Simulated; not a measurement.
# hypothetical Gd2BCl: parallel and opposed starts

Does hypothetical Gd2BCl prefer parallel or opposed moments?

Calculated with an electronic-structure code; PBEsol with U = 6 eV on Gd f; plane-wave spin-polarised DFT, collinear, default PAW files, relaxation of atoms and cell.

## Step 1: Starting point

Symmetry: R-3m, No. 166, trigonal system. The conventional cell has a = 3.705 Å, b = 3.705 Å, c = 20.618 Å, α = 90.00°, β = 90.00°, γ = 120.00°. Gd has 3 B at 2.50 Å and 3 Cl at 3.03 Å nearest. Nearest to B lie 6 Gd at 2.50 Å. Cl has 6 Gd at 3.03 Å nearest. invented: Gd2CCl (R-3m) with B for C. Farther neighbours and most contacts between anions are not listed.

As a file:

```cif
data_structure
_symmetry_space_group_name_H-M 'P 1'
_symmetry_Int_Tables_number 1
_cell_length_a 7.1977
_cell_length_b 7.1977
_cell_length_c 7.1977
_cell_angle_alpha 29.829
_cell_angle_beta 29.829
_cell_angle_gamma 29.829
_cell_volume 81.70
loop_
_atom_site_label
_atom_site_type_symbol
_atom_site_fract_x
_atom_site_fract_y
_atom_site_fract_z
_atom_site_occupancy
Gd1 Gd 0.77051 0.77051 0.77051 1
Gd2 Gd 0.22949 0.22949 0.22949 1
B3 B 0.50000 0.50000 0.50000 1
Cl4 Cl 0.00000 0.00000 0.00000 1
```

This is not the lowest state: the start «antiferro q=(0,0,1/2) +−−+» had converged 1.4 meV an atom lower before its run was cut in a later stage, so the results are those of an excited state.

## Step 2: Coarse relaxation

Cell and atoms are relaxed together, until forces and stress fall under their thresholds.

Contents of input.yaml:

```yaml
crystal:
  lattice:
    - [1.852524, 1.069555, 6.872523]
    - [-1.852524, 1.069555, 6.872523]
    - [0.0, -2.139111, 6.872523]
  atoms:
    - { symbol: Gd, position: [0.77051407, 0.77051407, 0.77051407], spin: 7.0 }
    - { symbol: Gd, position: [0.22948593, 0.22948593, 0.22948593], spin: 7.0 }
    - { symbol: B, position: [0.5, 0.5, 0.5] }
    - { symbol: Cl, position: [0.0, 0.0, 0.0] }
magnetization:
  spin_polarized: true
kpoints:
  mp_grid: { grid: [8, 8, 8] }
hamiltonian:
  xc: pbesol
  hubbard:
    sites: [{ species: Gd, l: f, u_eff: 6.0 }]
    projectors: ortho-atomic
scf:
  occupations: { method: fermi_dirac, width: 0.15 }
  lower_state_search: "off"
relax:
  adjacent_minimum: "off"
  f_tol: 0.05
  max_steps: 40
  cell: { stress_tol: 0.5 }
```

Run with:

```
$ dft run input.yaml --threads 2 --pin off --max-ram 5120MiB --backend cpu --events-out ev --progress --plain --runs-dir out
```

Numbers of over 12 decimals in the logs are rounded to 6 here.

Log:

```text
basis.fft_grid_basis auto: the FFT boxes are laid along the combinations [[1, 0, -1], [0, 1, -1], [0, 0, 1]] of the cell's own vectors, 3.705, 3.705 and 7.198 Å long. The dense box has 25×25×50 points. Along the cell's own vectors, as sized, it would have 50×50×50, 4.00 times as many. Of the 12 symmetry operations that the crystal satisfies within crystal.symmetry.tolerance (time reversal apart; of a slab, those that [...]
band count auto-derived: 37, from the close of a first SCF at 36 (N_el = 46.0; filled up to band 23; 36 by the electrons, moments and atoms)
Engine: dft, aarch64-unknown-linux-gnu
Pseudopotentials: kind: paw
Pseudopotential: Gd, paw, valence charge 18, recommended cutoff 420 eV (normal), Gd.paw
Pseudopotential: B, paw, valence charge 3, recommended cutoff 420 eV (normal), B.paw
Pseudopotential: Cl, paw, valence charge 7, recommended cutoff 420 eV (normal), Cl.paw
Functional definition: PBEsol
  exchange = pbesol_x
  correlation = pbesol_c
Crystal: 4 atoms, lattice volume = 81.702 Å³
Basis set: ecut = 420 eV, 1583 PW (Γ), FFT grids on a1−a3, a2−a3, a3, exchange–correlation on 50×50×100 points (8 copies of the dense FFT grid, shifted against one another)
Bands: 36, of which v1, the nominal top of the filled ones, is band 23 counted from 1 (22 counted from 0)
Symmetry: 12 space group operations
Space group: R-3m (ITA 166), of the structure as read, at distance tolerance 4.3e-5 Å
Magnetic group: BNS 166.97 (UNI 1327), of the structure as read, at distance tolerance 4.3e-5 Å
k-points: 65 of 512
Non-local potential: Gd, projectors of the file, l = 0: 3, l = 1: 2, l = 2: 2, l = 3: 3
Non-local potential: B, projectors of the file, l = 0: 2, l = 1: 2, l = 2: 1
Non-local potential: Cl, projectors of the file, l = 0: 2, l = 1: 2, l = 2: 2
PAW form: soft (Blöchl's): semilocal exchange-correlation on the pseudo side does not see the compensation charge
PAW frozen core: Gd, regenerated for the run's functional, and the local potential with it (the file was generated under x = pbe(κ = 0.804, μ = 0.219515), c = pbe(β = 0.066725))
PAW frozen core: B, regenerated for the run's functional, and the local potential with it (the file was generated under x = pbe(κ = 0.804, μ = 0.219515), c = pbe(β = 0.066725))
PAW frozen core: Cl, regenerated for the run's functional, and the local potential with it (the file was generated under x = pbe(κ = 0.804, μ = 0.219515), c = pbe(β = 0.066725))
PAW one-centre angular grid: Gd, 590 points (default); XC on 64 Gauss nodes
PAW one-centre angular grid: B, 110 points (default); XC on 64 Gauss nodes
PAW one-centre angular grid: Cl, 110 points (default); XC on 64 Gauss nodes
Initial density: superposition of atomic densities (chi_scale 0.1, normalization cell, long waves kept (reshape's long-wave potential 0.31 eV rms))
Starting moments: Σ|m| = 14 μB on 2 of 4 sites
Initial wavefunctions: pseudopotential atomic-orbital guess
Functional: x = pbesol(κ = 0.804, μ = 0.123457), c = pbesol(β = 0.046)
SCF iter   1: F=—  HF=-19690.386017 eV  |F-HF|=—  |Δ(HF+E_count)|=         —  Δρ=2.74e-1 (↑2.40e-1 ↓2.74e-1)  dr2=2.05e2  dr2_m=4.14e1  M=14.945 μB ∫|m|=15.194 μB  β_m=1.00  ethr=3.10e-3  ⟨swp⟩=5.3  Hψ=18514  notcnv=0
preconditioner: auto → Kerker (q_TF=auto, 2.479 Å⁻¹)  [metal: Δε(μ)=0.001 eV  Ē_g=12.884 eV  σ=0.150 eV  W_gap=0.00  n_scr=22 (ndim 8)  ℏωp=26.6 eV  f_vac=0.000  D(μ)=2.90/eV (n_scr^D=28)]
spin=Collinear: Kerker preconditioning applied to the charge; magnetization (m = ρ↑ − ρ↓) channel mixes plain (no charge-response kernel on spin).
SCF iter   2: F=—  HF=-19668.578733 eV  |F-HF|=—  |Δ(HF+E_count)|=    2.18e1  Δρ=6.33e-2 (↑5.32e-2 ↓6.33e-2)  dr2=6.33e1  dr2_m=3.24e-1  M=14.393 μB ∫|m|=14.660 μB  β_m=1.00  ethr=3.10e-3  ⟨swp⟩=4.0  Hψ=11332  notcnv=0
[...]
relax step   4: F+E_penalty+E_count = -19672.75889218 eV  Δ(F+E_penalty+E_count) = -8.238e-3 eV  max|allowed force component| = 6.077e-2 eV/Å  Δτ_max = 0.0079 Å  P = -0.127 GPa  Ω = 84.814 Å³  energy of the carried Pulay correction = -7.630e-4 eV  (8 SCF iters, dr2 threshold 4.00e-7 eV, accepted)
[...]
relax step   6: F+E_penalty+E_count = -19672.76104255 eV  Δ(F+E_penalty+E_count) = -1.458e-3 eV  max|allowed force component| = 2.588e-2 eV/Å  Δτ_max = 0.0000 Å  P = -0.079 GPa  Ω = 84.641 Å³  stress off target by 1.38e-1 GPa  SCF on the basis re-selected at this cell (its energy is not comparable with the rows above)  (5 SCF iters)
basis re-selected at this cell: Δ(F+E_penalty+E_count) = -1.458e-3 eV, ΔP = +0.035 GPa vs the last step (what re-selecting the basis moved, of the pressure what is left beyond the Pulay correction that the steps carried, after the strain that the cell walked since its last selection, with what the two solves' SCF thresholds leave and, on support functions, any second-order correction that the steps lacked; it is no measure of the basis error at this ecutwfc). The dense FFT grid was sized anew with the basis: this SCF ran on 27×27×48 points, the steps before it on 25×25×50, so part of this shift can come from that change (see relax.cell in the input reference). [rest of the remark cut]
SCF converged after 5 iterations
Magnetization: 14.4039 μB (30.2020 up, 15.7980 down)
Absolute magnetization: 14.4902 μB (∫|ρ↑−ρ↓|, with the PAW one-centre terms)
Spin contamination: 0.0532 ħ² per cell (⟨S²⟩ above its minimum at these occupations)
Per-site moments (μB) at R_I (Å): [(6.994392, 1.071640), (6.994392, 1.071640), (-0.015484, 1.071640), (-0.013992, 1.221112)]
Free energy (F): -19672.761043 eV
Harris-Foulkes:  -19672.761043 eV  (|F-HF|=2.10e-9)
Internal energy: -19672.591690 eV  (E = F + TS)
E sigma→0 (E₀):  -19672.676366 eV
Entropy (-TS):   -0.169353 eV (-42.338 meV/atom)
Fermi energy:    12.228238 eV
--- Per-component energies (eV) ---
  E_band       = -65.282125
  E_kinetic    = 1020.877002
  E_local      = -4453.306058  (includes V_loc(G=0)·N_el)
  E_nonlocal   = 615.956910
  E_hartree    = 1833.470785
  E_xc         = -604.120829
  E_vxc        = -668.055079  (∫ρ·V_xc dr)
  E_hubbard    = 0.202529  (on-site DFT+U / exact-exchange correction)
  E_vhub       = -41.703239  (the Hubbard potential's part of the band-sum identity)
  E_paw        = -13406.545467  (= ΣΔE_a)
  E_vpaw       = -205.994258  (= ΣTr[D̂ρ^β])
  E_aug_tail   = 0.000091  (compensation charges beyond the density's cutoff)
  E_ewald      = -4680.542137
  E_core_change = 1.415485  (= ΣΔE_core)
  E_smearing   = -0.169353  (= −TS)
  E_closure    = 0.000000  (closes the sum)
  Σ components = -19672.761043   (vs F -19672.761043, Δ=0.00e0)
--- Forces (eV/Å), atoms counted from 1 ---
  atom   1  Gd     0.00000000     0.00000000    -0.02588013
  atom   2  Gd    -0.00000000    -0.00000000     0.02588013
  atom   3  B     -0.00000000     0.00000000    -0.00000000
  atom   4  Cl     0.00000000     0.00000000    -0.00000000
  max |Σ_I F_I| component: 6.94e-18 eV/Å
--- Stress (GPa, compression-positive) ---
       -0.049909      -0.000000       0.000000
       -0.000000      -0.049909       0.000000
        0.000000       0.000000      -0.138210
  P = ⅓ Tr σ = -0.0793 GPa (-0.793 kbar)
--- Band table (eV; the first three rows and the last of 130) ---
  k-point 0 ↑: bands = [... 19 lower, 4.5311, 4.5311, 4.5586, 4.5640, 5.4171, 6.1240, 6.6334, 6.6334, ... 10 higher]
  k-point 1 ↑: bands = [... 19 lower, 4.5241, 4.5290, 4.5492, 4.5501, 5.4865, 5.9311, 6.5931, 6.7805, ... 10 higher]
  k-point 2 ↑: bands = [... 19 lower, 4.5147, 4.5188, 4.5246, 4.5312, 5.5526, 5.6552, 6.4914, 6.9288, ... 10 higher]
  k-point 64 ↓: bands = [... 19 lower, 14.6723, 15.1936, 15.1936, 15.5064, 15.5064, 15.5361, 15.5756, 15.5911, ... 10 higher]
Occupation matrices written to <dir>
--- Relaxed structure (5 steps of the walk, 5 accepted, 1 SCFs on fresh bases) ---
  F+E_penalty+E_count = -19672.76104255 eV   max|allowed force component| = 2.588e-2 eV/Å   (the final SCF, on the basis selected at the relaxed cell)
  cell:  # Å, volume = 84.6407 Å³
    - [1.913641, 1.104841, 6.672182]
    - [-1.913641, 1.104841, 6.672182]
    - [0, -2.209682, 6.672181]
  atoms:
    - { symbol: Gd, position: [0.765080, 0.765080, 0.765080] }
    - { symbol: Gd, position: [0.234920, 0.234920, 0.234920] }
    - { symbol: B, position: [0.500000, 0.500000, 0.5] }
    - { symbol: Cl, position: [0, 0, 0] }
```

The job ended after 88 s (2 threads of Arm Neoverse V2, shared host; peak memory 0.73 GiB).

Step by step:

```
step  energy less that of the first step (eV)  largest force component (eV/Å)  pressure (GPa)  volume (Å³)
   1                                   0.0000                          1.5337            6.48        81.70
   2                                  -0.0098                          1.2856           -4.50        87.53
   3                                  -0.2293                          0.1471           -0.51        85.00
   4                                  -0.2375                          0.0608           -0.13        84.81
   5                                  -0.2382                          0.0264           -0.11        84.64
  6*                                  -0.2397                          0.0259           -0.08        84.64
```

Relaxation steps marked * repeat the geometry before them on a plane-wave basis chosen anew for their cell, so energy and pressure can jump there.

Forces are held to the 12 operations that the run works with; a distortion that breaks them can't arise in this run.

```
conventional cell, symmetrised  before   after  change
                         a (Å)   3.705   3.827  +3.3 %
                         b (Å)   3.705   3.827  +3.3 %
                         c (Å)  20.618  20.017  -2.9 %
              volume (Å³/atom)   20.43   21.16  +3.6 %
```

The atoms that moved most (Å, as changes of fractional coordinates times the final cell):

```csv
atom,dx,dy,dz,length
Gd2,0.000,0.000,0.109,0.109
Gd1,0.000,0.000,-0.109,0.109
```

The relaxed structure:

```cif
data_structure
_symmetry_space_group_name_H-M 'P 1'
_symmetry_Int_Tables_number 1
_cell_length_a 7.0286
_cell_length_b 7.0286
_cell_length_c 7.0286
_cell_angle_alpha 31.598
_cell_angle_beta 31.598
_cell_angle_gamma 31.598
_cell_volume 84.64
loop_
_atom_site_label
_atom_site_type_symbol
_atom_site_fract_x
_atom_site_fract_y
_atom_site_fract_z
_atom_site_occupancy
Gd1 Gd 0.76508 0.76508 0.76508 1
Gd2 Gd 0.23492 0.23492 0.23492 1
B3 B 0.50000 0.50000 0.50000 1
Cl4 Cl 0.00000 0.00000 0.00000 1
```

The relaxation ends with a largest force component of 0.026 eV/Å and a pressure of -0.08 GPa.

## Step 3: Relaxation

This relaxation starts from the cell in which the run before ended, with a plane-wave basis chosen for that cell.

input.yaml, the sections that differ from step 2:

```yaml
crystal:
  lattice:
    - [1.91364104, 1.10484101, 6.6721815]
    - [-1.91364104, 1.10484101, 6.6721815]
    - [0.0, -2.2096825, 6.67218142]
  atoms:
    - { symbol: Gd, position: [0.7650804, 0.7650804, 0.7650804], spin: 7.0 }
    - { symbol: Gd, position: [0.2349196, 0.2349196, 0.2349196], spin: 7.0 }
    - { symbol: B, position: [0.5, 0.5, 0.5] }
    - { symbol: Cl, position: [0.0, 0.0, 0.0] }
kpoints:
  mp_grid: { grid: [12, 12, 12] }
relax:
  adjacent_minimum: "off"
  f_tol: 0.01
  max_steps: 60
  cell: {}
# magnetization, hamiltonian, scf: as in step 2
```

Log:

```text
[...]
Crystal: 4 atoms, lattice volume = 84.641 Å³
Basis set: ecut = 420 eV, 1661 PW (Γ), FFT grids on a1−a3, a2−a3, a3, exchange–correlation on 54×54×96 points (8 copies of the dense FFT grid, shifted against one another)
Bands: 36, of which v1, the nominal top of the filled ones, is band 23 counted from 1 (22 counted from 0)
Symmetry: 12 space group operations
[...]
k-points: 189 of 1728
[...]
Starting moments: Σ|m| = 14 μB on 2 of 4 sites
[...]
SCF iter   1: F=—  HF=-19683.580563 eV  |F-HF|=—  |Δ(HF+E_count)|=         —  Δρ=2.69e-1 (↑2.30e-1 ↓2.69e-1)  dr2=1.21e2  dr2_m=4.29e1  M=15.094 μB ∫|m|=15.357 μB  β_m=1.00  ethr=3.10e-3  ⟨swp⟩=5.3  Hψ=52324  notcnv=0
[...]
SCF iter  15: F=-19672.760704 eV  HF=-19672.760704 eV  |F-HF|=5.94e-9  |Δ(HF+E_count)|=   3.11e-8  Δρ=4.26e-6 (↑2.92e-6 ↓4.26e-6)  dr2=3.86e-8  dr2_m=3.73e-9  M=14.400 μB ∫|m|=14.487 μB  ethr=2.17e-10  ⟨swp⟩=3.0  Hψ=53570  notcnv=0
SCF 1, on 36 bands, converged in 15 iterations: F = -19672.760704 eV; the run's SCF on all bands comes behind
[...]
Bands: 37, of which v1, the nominal top of the filled ones, is band 23 counted from 1 (22 counted from 0)
[...]
SCF iter   2: F=-19672.760704 eV  HF=-19672.760704 eV  |F-HF|=2.38e-9  |Δ(HF+E_count)|=   8.61e-9  Δρ=3.41e-6 (↑2.38e-6 ↓3.41e-6)  dr2=2.54e-8  dr2_m=2.67e-9  M=14.400 μB ∫|m|=14.487 μB  ethr=8.47e-11  ⟨swp⟩=4.9  Hψ=46076  notcnv=0
SCF 2 converged in 2 iterations: F = -19672.760704 eV  dr2 = 2.54e-8
relax step   1: F+E_penalty+E_count = -19672.76070425 eV  Δ(F+E_penalty+E_count) = +0.000e0 eV  max|allowed force component| = 2.242e-2 eV/Å  Δτ_max = 0.0000 Å  P = -0.077 GPa  Ω = 84.641 Å³  (17 SCF iters, dr2 threshold 1.00e-7 eV, accepted)
[...]
relax step   2: F+E_penalty+E_count = -19672.76077924 eV  Δ(F+E_penalty+E_count) = -7.499e-5 eV  max|allowed force component| = 3.606e-2 eV/Å  Δτ_max = 0.0063 Å  P = -0.121 GPa  Ω = 84.503 Å³  energy of the carried Pulay correction = +3.148e-5 eV  (8 SCF iters, dr2 threshold 4.50e-8 eV, accepted)
[...]
relax step   4: F+E_penalty+E_count = -19672.76095578 eV  Δ(F+E_penalty+E_count) = -1.458e-5 eV  max|allowed force component| = 6.305e-5 eV/Å  Δτ_max = 0.0001 Å  P = -0.013 GPa  Ω = 84.435 Å³  energy of the carried Pulay correction = +4.692e-5 eV  (6 SCF iters, dr2 threshold 7.40e-9 eV, accepted)
[...]
relax step   5: F+E_penalty+E_count = -19672.76091244 eV  Δ(F+E_penalty+E_count) = +4.334e-5 eV  max|allowed force component| = 1.086e-4 eV/Å  Δτ_max = 0.0000 Å  P = -0.014 GPa  Ω = 84.435 Å³  stress off target by 1.58e-2 GPa  SCF on the basis re-selected at this cell (its energy is not comparable with the rows above)  (6 SCF iters)
basis re-selected at this cell: Δ(F+E_penalty+E_count) = +4.334e-5 eV, ΔP = -0.001 GPa vs the last step (what re-selecting the basis moved, of the pressure what is left beyond the Pulay correction that the steps carried, after the strain that the cell walked since its last selection, with what the two solves' SCF thresholds leave and, on support functions, any second-order correction that the steps lacked; it is no m [...]
SCF converged after 6 iterations
Magnetization: 14.3948 μB (30.1974 up, 15.8026 down)
Absolute magnetization: 14.4822 μB (∫|ρ↑−ρ↓|, with the PAW one-centre terms)
[...]
Per-site moments (μB) at R_I (Å): [(6.993433, 1.071954), (6.993433, 1.071954), (-0.016395, 1.071954), (-0.014065, 1.218459)]
Free energy (F): -19672.760912 eV
[...]
Internal energy: -19672.591487 eV  (E = F + TS)
E sigma→0 (E₀):  -19672.676200 eV
Entropy (-TS):   -0.169425 eV (-42.356 meV/atom)
Fermi energy:    12.265383 eV
[...]
--- Forces (eV/Å), atoms counted from 1 ---
  atom   1  Gd     0.00000000     0.00000000    -0.00010864
  atom   2  Gd    -0.00000000    -0.00000000     0.00010864
  atom   3  B     -0.00000000     0.00000000     0.00000000
  atom   4  Cl     0.00000000     0.00000000    -0.00000000
  max |Σ_I F_I| component: 2.31e-18 eV/Å
--- Stress (GPa, compression-positive) ---
       -0.015755       0.000000      -0.000000
        0.000000      -0.015755      -0.000000
       -0.000000      -0.000000      -0.010651
  P = ⅓ Tr σ = -0.0141 GPa (-0.141 kbar)
--- Band table (eV; the first three rows and the last of 378) ---
  k-point 0 ↑: bands = [... 19 lower, 4.5695, 4.5695, 4.5967, 4.6021, 5.4421, 6.1665, 6.6415, 6.6415, ... 10 higher]
  k-point 1 ↑: bands = [... 19 lower, 4.5662, 4.5686, 4.5923, 4.5955, 5.4734, 6.0586, 6.6236, 6.7343, ... 10 higher]
  k-point 2 ↑: bands = [... 19 lower, 4.5582, 4.5658, 4.5783, 4.5814, 5.5611, 5.8373, 6.5731, 6.8751, ... 10 higher]
  k-point 188 ↓: bands = [... 19 lower, 14.7123, 15.2116, 15.2116, 15.5406, 15.5406, 15.5794, 15.6195, 15.6299, ... 10 higher]
Occupation matrices written to <dir>
--- Relaxed structure (4 steps of the walk, 4 accepted, 1 SCFs on fresh bases) ---
[...]
cell:  # Å, volume = 84.4349 Å³
    - [1.914027, 1.105064, 6.653265]
    - [-1.914027, 1.105064, 6.653265]
    - [0, -2.210129, 6.653265]
  atoms:
    - { symbol: Gd, position: [0.764850, 0.764850, 0.764850] }
    - { symbol: Gd, position: [0.235150, 0.235150, 0.235150] }
    - { symbol: B, position: [0.500000, 0.500000, 0.500000] }
    - { symbol: Cl, position: [0, 0, 0] }
```

Wall time 3.3 min (2 threads); peak memory 1.4 GiB.

Step by step:

| step | energy less that of the first step (eV) | largest force component (eV/Å) | pressure (GPa) | volume (Å³) |
| --- | --- | --- | --- | --- |
| 1 | 0.0000 | 0.0224 | -0.08 | 84.64 |
| 2 | -0.0001 | 0.0361 | -0.12 | 84.50 |
| 3 | -0.0002 | 0.0037 | -0.04 | 84.47 |
| 4 | -0.0003 | 0.0001 | -0.01 | 84.43 |
| 5* | -0.0002 | 0.0001 | -0.01 | 84.43 |

Relaxation steps marked * repeat the geometry before them on a plane-wave basis chosen anew for their cell, so energy and pressure can jump there.

Forces are held to the 12 operations that the run works with; a distortion that breaks them can't arise in this run.

| conventional cell, symmetrised | before | after | change |
| --- | --- | --- | --- |
| a (Å) | 3.827 | 3.828 | +0.0 % |
| b (Å) | 3.827 | 3.828 | +0.0 % |
| c (Å) | 20.017 | 19.960 | -0.3 % |
| volume (Å³/atom) | 21.16 | 21.11 | -0.2 % |

The relaxed structure:

```xyz
4
Lattice="1.9140 1.1051 6.6533 -1.9140 1.1051 6.6533 0.0000 -2.2101 6.6533" Properties=species:S:1:pos:R:3 pbc="T T T"
Gd    0.0000    0.0000   15.2662
Gd    0.0000    0.0000    4.6935
B     0.0000    0.0000    9.9799
Cl    0.0000    0.0000    0.0000
```

[end of part 1 of 2]

[Logs and program files are shortened in this print: banners, set-up blocks, solver, clock and traceback lines can be left out without a mark of their own.]

[Logs are printed without paths, hosts, clocks, repeated set-up lines and the standing remarks that a program may print on its own settings, such as how far it seeks lower states.]

[Hosts, paths, dates, database ids (printed as entryN), source tags and the programs' standing remarks are cut or masked in the printed files.]

[Where a cell is said to come from a database of computed structures, the database is the Materials Project.]
